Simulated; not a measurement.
# Reading EPR parameters

A crystal has the composition LiMO2, where M is a 3d element. A calculation (PBE+U, spin-orbit coupling in second variation) gives:

```
S                                : 2
g, averaged over the cell's ions : 1.9935, 2.0013, 2.0015
D, with anisotropic exchange     : -2.57 cm⁻¹ (-77.2 GHz)
E                                : -0.0515 cm⁻¹ (-1.55 GHz)
moment in its sphere             : 3.30 μB
```

**Question.** Which ion is it, and why?

The crystal is LiMnO2, space group Pmmn. The spin sits on Mn, with 6 O at 1.90 to 2.30 Å round it. With the usual charges of the other elements M must be +3. High-spin ions of that charge with S = 2 are d4 and d6, Mn and Co; the sign of the g shift picks Mn³⁺ high-spin d⁴. Low-spin ions are left aside. The shift is negative along some axes (-0.009), as in a shell less than half full, and near zero or slightly positive along others (-0.001).

Measured cost: 78 s on 2 threads of Arm Neoverse V1, shared host (SCF, magnetic anisotropy and fields at the nuclei, PBE+U, spin-polarised, LiMnO2, 8 atoms, k-mesh 6×4×3, cutoff 420 eV).

[Logs are printed without paths, hosts, clocks, repeated set-up lines and the standing remarks that a program may print on its own settings, such as how far it seeks lower states.]

[Hosts, paths, dates, database ids (printed as entryN), source tags and the programs' standing remarks are cut or masked in the printed files.]
